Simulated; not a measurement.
**Formation energy and levels of the vacancy V_O (site 1) in LiLaO2 (P2_1/c)**

Wanted: the transition levels of a vacancy in LiLaO2 (P2_1/c), from a cell of 64 host atoms with 1 O taken out.

Calculated with an electronic-structure code; place-levels on PBEsol runs: charge-transition levels and formation energies with image-charge correction and potential alignment at the atomic sites.

**1. The structure**

The cell holds 63 atoms: 16 Li, 16 La and 31 O. Its edges and angles: a = 10.981 Å, b = 9.563 Å, c = 10.981 Å, α = 111.2°, β = 111.8°, γ = 111.1°. It derives from LiLaO2 (space group P2_1/c). Nearest the centre at fractional (0.417, 0.315, 0.529): Li1 at 1.91 Å, Li7 at 1.99 Å, La23 at 2.41 Å, La25 at 2.45 Å, La17 at 2.50 Å, Li12 at 2.87 Å, O40 at 3.02 Å, O42 at 3.11 Å.

Screening for the image-charge correction: ε∞ = (4.50, 4.58, 4.51), ε0 = principal values (19.87, 20.07, 24.42), from a response run on this crystal (DFPT, PBEsol) at that run's own cell.

The cell's shortest repeat is 9.6 Å.

**2. The runs of each charge state**

Levels follow from differences of total energies between charge states, each relaxed by itself.

Each atom starts 0.05 Å or so off its site in a random direction. Forces are taken at one point at (¼, ¼, ¼). The cell holds 1 electron more than the neutral one, with a uniform background that keeps it neutral on the whole. The electron count is odd, so at least one spin is unpaired; this run locks the moment at 1 μB.

The sampling was tested on the host first: at the k-points planned (1x1x1 shifted 0.25 0.25 0.25) its energy lies -0.001 eV an atom from the dense-mesh value, under the bound of 0.02 eV set for this test; that bounds the host's error, not the defect's.

One of the inputs; charge, spin and start change from state to state.

The input, qm1_M1.relax/input.yaml:

```yaml
crystal:
  lattice:
    - [-7.10172383, 6.15869257, 5.67639954]
    - [4.55785073, -6.15869257, 5.72242795]
    - [7.10172383, 6.15869257, -5.67639954]
  atoms:
    - { symbol: Li, position: [0.33570452, 0.3238903, 0.34722589] }
    - { symbol: Li, position: [0.33570452, 0.8238903, 0.84722589] }
    - { symbol: Li, position: [0.83570452, 0.3238903, 0.84722589] }
[... 4 atom lines left out ...]
    - { symbol: Li, position: [0.52333559, 0.9261097, 0.26181421] }
[... 1 atom line left out ...]
    - { symbol: Li, position: [0.16429548, 0.6761097, 0.15277411] }
[... 2 atom lines left out ...]
    - { symbol: Li, position: [0.47666441, 0.0738903, 0.73818579] }
[... 2 atom lines left out ...]
    - { symbol: Li, position: [0.97666441, 0.5738903, 0.73818579] }
[... 1 atom line left out ...]
    - { symbol: La, position: [0.31346854, 0.99787746, 0.11403179] }
[... 5 atom lines left out ...]
    - { symbol: La, position: [0.61615433, 0.75212254, 0.06559107] }
[... 1 atom line left out ...]
    - { symbol: La, position: [0.18653146, 0.50212254, 0.88596821] }
[... 7 atom lines left out ...]
    - { symbol: O, position: [0.12729314, 0.55250471, 0.66469353] }
[... 5 atom lines left out ...]
    - { symbol: O, position: [0.61218881, 0.69749529, 0.82478842] }
    - { symbol: O, position: [0.37270686, 0.44749529, 0.83530647] }
    - { symbol: O, position: [0.37270686, 0.94749529, 0.33530647] }
    - { symbol: O, position: [0.87270686, 0.44749529, 0.33530647] }
[... 2 atom lines left out ...]
    - { symbol: O, position: [0.38781119, 0.80250471, 0.67521158] }
[... 3 atom lines left out ...]
    - { symbol: O, position: [0.08328271, 0.68499896, 0.97130777] }
[... 2 atom lines left out ...]
    - { symbol: O, position: [0.28630881, 0.06500104, 0.64828375] }
    - { symbol: O, position: [0.28630881, 0.56500104, 0.14828375] }
[... 2 atom lines left out ...]
    - { symbol: O, position: [0.41671729, 0.31500104, 0.52869223] }
[... 3 atom lines left out ...]
    - { symbol: O, position: [0.21369119, 0.43499896, 0.35171625] }
[... 1 atom line left out ...]
    - { symbol: O, position: [0.71369119, 0.43499896, 0.85171625] }
    - { symbol: O, position: [0.71369119, 0.93499896, 0.35171625] }
  supercell: [1, 1, 1]
  defects: [{ vacancy: 56 }]
total_charge: -1
basis:
  ecutwfc: 420
  xc_grid: 2
hamiltonian:
  xc: pbesol
kpoints:
  mp_grid: { grid: [1, 1, 1], shift: [0.25, 0.25, 0.25] }
magnetization:
  spin_polarized: true
  initial_magnetization: 1
  spin_locking: { lock_magnetization: hard }
scf:
  occupations: { method: fixed }
  max_iter: 100
output:
  forces: true
  charged_corrections:
    epsilon: [4.5, 4.58, 4.51]
    static_epsilon: [[20.94, 0.0, 1.74], [0.0, 19.87, 0.0], [1.74, 0.0, 23.55]]
relax:
  f_tol: 0.02
  max_steps: 80
  random_displacement: { amplitude: 0.05, seed: 8484 }
checkpoint:
  write: "../qm1_M1.relax.run"
  compress: false
  write_wavefunctions: true
  write_every: 100000
```

On the command line:

```sh
$ dft run input.yaml --threads 4 --pin off --max-ram 7536MiB --backend cpu --events-out ev --progress --plain --runs-dir out
```

Defect states can disperse in a cell of this size, so the energy is taken again at a 2×2×2 shifted mesh, on the relaxed structure.

The run of this state that the levels use, under PBEsol:

The input, qm1_M1.point/input.yaml:

```yaml
crystal:
  checkpoint: "../qm1_M1.relax.run"
  host: checkpoint
total_charge: -1
basis:
  ecutwfc: 420
  xc_grid: 2
hamiltonian:
  xc: pbesol
kpoints:
  mp_grid: { grid: [2, 2, 2], shift: [0.5, 0.5, 0.5] }
magnetization:
  spin_polarized: true
  initial_magnetization: 1
  spin_locking: { lock_magnetization: hard }
scf:
  occupations: { method: fermi_dirac, width: 0.01 }
  max_iter: 100
output:
  forces: true
  eigenvalues: true
  charged_corrections:
    epsilon: [4.5, 4.58, 4.51]
    static_epsilon: [[20.94, 0.0, 1.74], [0.0, 19.87, 0.0], [1.74, 0.0, 23.55]]
    defect_position: [0.416717, 0.315001, 0.528692]
  eigenstates: { localisation: true }
  populations: true
  efg: {}
checkpoint:
  read: "../qm1_M1.relax.run"
  write: "../qm1_M1.point.run"
  compress: false
  write_wavefunctions: false
  write_every: 100000
```

Relaxations under PBEsol at one point at (¼, ¼, ¼); times on 4 threads of Arm Neoverse V2, shared host:

| charge | moment (μB) | occupations | outcome | steps | largest displacement against the far atoms (Å) | time |
| --- | --- | --- | --- | --- | --- | --- |
| −1 | 1 | fixed | converged | 7 | 0.16 | 2.5 min |
| 0 | 0 | fixed | converged | 10 | 0.10 | 86 s |
| +1 | 1 | fixed | converged | 20 | 0.82 | 5.8 min |
| +2 | 0 | fixed | converged | 12 | 1.01 | 1.7 min |
| 0 | 2 | fixed | converged | 15 | 0.77 | 4.4 min |

Single points under PBEsol at a 2×2×2 shifted mesh; times on 4 threads of Arm Neoverse V2, shared host:

| charge | moment (μB) | occupations | outcome | time |
| --- | --- | --- | --- | --- |
| −1 | 1 | fermi-dirac | converged | 2.6 min |
| 0 | 0 | fermi-dirac | converged | 72 s |
| +1 | 1 | fermi-dirac | converged | 2.5 min |
| +2 | 0 | fermi-dirac | converged | 63 s |
| 0 | 2 | fermi-dirac | converged | 3 min |

Distances (Å) from the ideal centre to the nearest atoms after relaxation with PBEsol:

| charge | moment (μB) | 1. | 2. | 3. | 4. | 5. | 6. |
| --- | --- | --- | --- | --- | --- | --- | --- |
| −1 | 1 | Li 2.02 | Li 2.10 | La 2.45 | La 2.46 | La 2.55 | Li 2.77 |
| 0 | 0 | Li 1.99 | Li 2.07 | La 2.50 | La 2.52 | La 2.59 | Li 2.79 |
| 0 | 2 | Li 2.16 | Li 2.31 | La 2.45 | La 2.50 | La 2.56 | O 2.93 |
| +1 | 1 | Li 2.14 | Li 2.32 | La 2.54 | La 2.57 | La 2.60 | O 2.93 |
| +2 | 0 | Li 2.24 | Li 2.52 | La 2.59 | La 2.67 | La 2.69 | O 2.82 |

**3. place-levels, PBEsol**

A charged cell interacts with its images and the background, and its potential has another zero than the host's. place-levels removes the first by a point-charge model, screened by the static dielectric constant since the ions have relaxed around the charge, and the second by comparing potentials at atoms far from the defect.

The host is a run of the defect-free crystal in the same cutoffs, grids and k-points, so that basis and sampling errors cancel in part in the differences. Its band edges come from a run of the primitive cell that searches the zone for them. Chemical potentials are energies per atom of O (O2 molecule), run with the same functional and cutoff.

The input, levels.point.yaml:

```yaml
host:
  run: host.point.run
  levels_from: { run: edges.point.run }
states: [qm1_M1.point.run, q0.point.run, qp1_M1.point.run, qp2.point.run, q0_M2.point.run]
geometry_from:
  qm1_M1.point.run: qm1_M1.relax.run
  q0.point.run: q0.relax.run
  qp1_M1.point.run: qp1_M1.relax.run
  qp2.point.run: qp2.relax.run
  q0_M2.point.run: q0_M2.relax.run
  host.point.run: host.relax.run
chemical_potentials:
  O:
    energy: -558.282649
    dataset: "<sha256 of the dataset>"
epsilon: [4.5, 4.58, 4.51]
static_epsilon:
  - [20.94, 0.0, 1.74]
  - [0.0, 19.87, 0.0]
  - [1.74, 0.0, 23.55]
vertical:
  - { from: qm1_M1.point.run, to: qm1_M1.point_neutral.run }
  - { from: qp1_M1.point.run, to: qp1_M1.point_neutral.run }
  - { from: qp2.point.run, to: qp2.point_neutral.run }
```

On the command line:

```sh
$ dft place-levels levels.point.yaml -- --threads 4 --pin off --max-ram 7536MiB
```

Numbers of over 12 decimals in the logs are rounded to 6 here.

The program printed:

```text
[... repeated set-up lines and file paths are left out, and long positions are rounded to six places ...]
(+2/+1) 2.099 eV above the valence edge, 1.638 eV under the conduction edge
(+1/0) 2.951 eV above the valence edge, 0.786 eV under the conduction edge
(0/-1) 3.619 eV above the valence edge, 0.118 eV under the conduction edge
formation energy of charge +2: +1.413 eV with the Fermi level at the valence edge
formation energy of charge +1: +3.512 eV with the Fermi level at the valence edge
formation energy of charge 0: +6.463 eV with the Fermi level at the valence edge
formation energy of charge -1: +10.082 eV with the Fermi level at the valence edge
vertical -1 to 0: no energy, since no alignment is typed
  the change from vertical[0].from (qm1_M1.point.run) to vertical[0].to (qm1_M1.point_neutral.run): by its potential at epsilon [4.5, 4.58, 4.51] it stands at 0.473 0.283 0.512, with an rms radius of about 2.9 Å (1.7 1.5 1.8 Å across the planes of the cell's [...]
vertical +1 to 0: no energy, since no alignment is typed
  the change from vertical[1].from (qp1_M1.point.run) to vertical[1].to (qp1_M1.point_neutral.run): by its potential at epsilon [4.5, 4.58, 4.51] it stands at 0.434 0.338 0.503, with an rms radius of about 2.0 Å (1.2 1.2 1.1 Å across the planes of the cell's [...]
vertical +2 to 0: no energy, since no alignment is typed
  the change from vertical[2].from (qp2.point.run) to vertical[2].to (qp2.point_neutral.run): by its potential at epsilon [4.5, 4.58, 4.51] it stands at 0.444 0.345 0.517, with an rms radius of about 2.2 Å (1.3 1.2 1.3 Å across the planes of the cell's [...]
  edges by pbesol of host.levels_from (edges.point.run), its mesh sampled to repeats of 29.15 Å (the valence edge +0.009 eV and the conduction edge -0.061 eV from those of the host's own run), gap 3.737 eV; the host is sampled to repeats of 23.32 Å
  the defect's cells are sampled to repeats of 23.32 Å, like sampling
  charge +2: -119334.3566 eV with its correction of +0.178 eV, at epsilon [[20.94, 0, 1.74], [0, 19.87, 0], [1.74, 0, 23.55]], aligned at sites: -0.1175 eV, mean over 31 atomic sites at or beyond 4.78 Å from the defect at [0.4167, 0.3150, 0.5287], with [...]
  charge +1: -119323.5641 eV with its correction of -0.011 eV, at epsilon [[20.94, 0, 1.74], [0, 19.87, 0], [1.74, 0, 23.55]], aligned at sites: -0.1145 eV, mean over 31 atomic sites at or beyond 4.78 Å from the defect at [0.4167, 0.3150, 0.5287], with [...]
  charge 0: +0.000 eV for its dipole among its images, +0.000 omitted
  charge -1: -119299.6080 eV with its correction of +0.170 eV, at epsilon [[20.94, 0, 1.74], [0, 19.87, 0], [1.74, 0, 23.55]], aligned at sites: -0.0663 eV, mean over 31 atomic sites at or beyond 4.78 Å from the defect at [0.4167, 0.3150, 0.5287], with [...]
  charge 0: states[4] (q0_M2.point.run) stands 0.387 eV higher, with a moment of 2.00 μB against 0.00
  of states[3] (qp2.point.run): it parts from the run that its charge is read beside by 2 carriers, of which the mean alone is read, by its potential at epsilon [4.5, 4.58, 4.51], taken for that of held ions (one typed too small widens it): that is narrow, [...]
  of states[2] (qp1_M1.point.run): its displacements don't fall off away from the defect: farther atoms stand 0.048 Å off the host's places. [...]
  of states[1] (q0.point.run): its displacements don't fall off away from the defect: farther atoms stand 0.053 Å off the host's places. [...]
  of states[0] (qm1_M1.point.run): it parts from the run at its places by a charge that spreads by about 1.8 Å along one vector (1.4 Å or more is wide), by its potential at epsilon [4.5, 4.58, 4.51], taken for that of held ions (one typed too small widens [...]
  of states[4] (q0_M2.point.run): its displacements don't fall off away from the defect: farther atoms stand 0.055 Å off the host's places. [...]
  of vertical[0].from (qm1_M1.point.run): its displacements don't fall off away from the defect: farther atoms stand 0.044 Å off the host's places. [...]
  of vertical[0].to (qm1_M1.point_neutral.run): its displacements don't fall off away from the defect: farther atoms stand 0.044 Å off the host's places. [...]
  of vertical[1].from (qp1_M1.point.run): its displacements don't fall off away from the defect: farther atoms stand 0.048 Å off the host's places. [...]
  of vertical[1].to (qp1_M1.point_neutral.run): its displacements don't fall off away from the defect: farther atoms stand 0.048 Å off the host's places. [...]
  of vertical[2].from (qp2.point.run): its displacements don't fall off away from the defect: farther atoms stand 0.076 Å off the host's places. [...]
  of vertical[2].to (qp2.point_neutral.run): its displacements don't fall off away from the defect: farther atoms stand 0.076 Å off the host's places. [...]
```

Wall time 0.48 s (4 threads of Arm Neoverse V2, shared host).

Under PBEsol the gap is 3.74 eV, (+2/+1) 2.10, (+1/0) 2.95, (0/−1) 3.62 eV.

Levels between the charges placed, in eV above the valence top:

|  | gap (eV) | (+2/+1) | (+1/0) | (0/−1) |
| --- | --- | --- | --- | --- |
| PBEsol | 3.74 | 2.10 | 2.95 | 3.62 |

Corrections by state:

| charge | moment (μB) | image terms and alignment (eV) | band filling (eV) | ε used | over the lowest of its charge, as the program ranks them, band filling apart (eV) |
| --- | --- | --- | --- | --- | --- |
| +2 | 0.0 | 0.178 | - | principal values (19.87, 20.07, 24.42) | 0.000 |
| +1 | 1.0 | -0.011 | - | principal values (19.87, 20.07, 24.42) | 0.000 |
| 0 | 0.0 | 0.000 | - | - | 0.000 |
| −1 | 1.0 | 0.170 | - | principal values (19.87, 20.07, 24.42) | 0.000 |
| 0 | 2.0 | 0.000 | - | - | 0.387 |

The charged structures listed were also run neutral, and place-levels reads from each pair, by the potential or the spins, how wide the charge is by which they differ; that can be the carrier of either run.

| charge | rms radius (Å) | spread where it is widest against the cell (Å) | wide from (Å) | reading |
| --- | --- | --- | --- | --- |
| +2 | 2.2 | 1.21 | 1.27 | narrow |
| +1 | 2.0 | 1.15 | 1.27 | narrow |
| −1 | 2.9 | 1.80 | 1.45 | wide |

The neutral runs of these pairs need not share the spin of the lowest neutral state, and very wide values only mean spread over the cell.

From the program's caveats on the states, each cut to its opening words:

- charge +2: it parts from the run that its charge is read beside by 2 carriers, of which the mean alone is read, by its potential at epsilon [4.5, 4.58, 4.51], taken for [...]
- charge +2: the far atoms show a dipole or second moment of the defect's charge, for which the correction takes or leaves out 0.097 eV: further moments aren't read, and [...]
- charge +2: its displacements don't fall off away from the defect: farther atoms stand 0.076 Å off the host's places
- charge +1 (1 μB): its displacements don't fall off away from the defect: farther atoms stand 0.048 Å off the host's places
- charge 0: its displacements don't fall off away from the defect: farther atoms stand 0.053 Å off the host's places
- charge −1 (1 μB): it parts from the run at its places by a charge that spreads by about 1.8 Å along one vector (1.4 Å or more is wide), by its potential at epsilon [4.5, 4.58, [...]
- charge −1 (1 μB): its displacements don't fall off away from the defect: farther atoms stand 0.044 Å off the host's places
- charge 0 (2 μB): its displacements don't fall off away from the defect: farther atoms stand 0.055 Å off the host's places

Chemical potentials of the elements' reference phases, run alike. Formation energies (elemental references), with the Fermi level at the valence top and at the conduction bottom (gap 3.74 eV):

| charge | at valence top (eV) | at conduction bottom (eV) | correction included (eV) |
| --- | --- | --- | --- |
| +2 | 1.41 | 8.89 | 0.18 |
| +1 | 3.51 | 7.25 | -0.01 |
| 0 | 6.46 | 6.46 | 0.00 |
| −1 | 10.08 | 6.34 | 0.17 |

```csv
Fermi level (eV),lowest formation energy (eV)
0.00,1.41
0.34,2.09
0.68,2.77
1.02,3.45
1.36,4.13
1.70,4.81
2.04,5.49
2.38,5.89
2.72,6.23
3.06,6.46
3.40,6.46
3.74,6.34
```

[end of part 1 of 2]

[Logs are printed without paths, hosts, clocks, repeated set-up lines and the standing remarks that a program may print on its own settings, such as how far it seeks lower states.]

[Hosts, paths, dates, database ids (printed as entryN), source tags and the programs' standing remarks are cut or masked in the printed files.]

[Where a table of states has a column of steps, it counts the stored structures, which are thinned; the runs took as many ionic steps or more.]

[A defect's name tells the site on which it was built; relaxed atoms can leave that site.]

[For some hosts the program warned that the k-mesh of the response run may be too coarse for force constants and the static dielectric constant; such warnings are not shown here.]
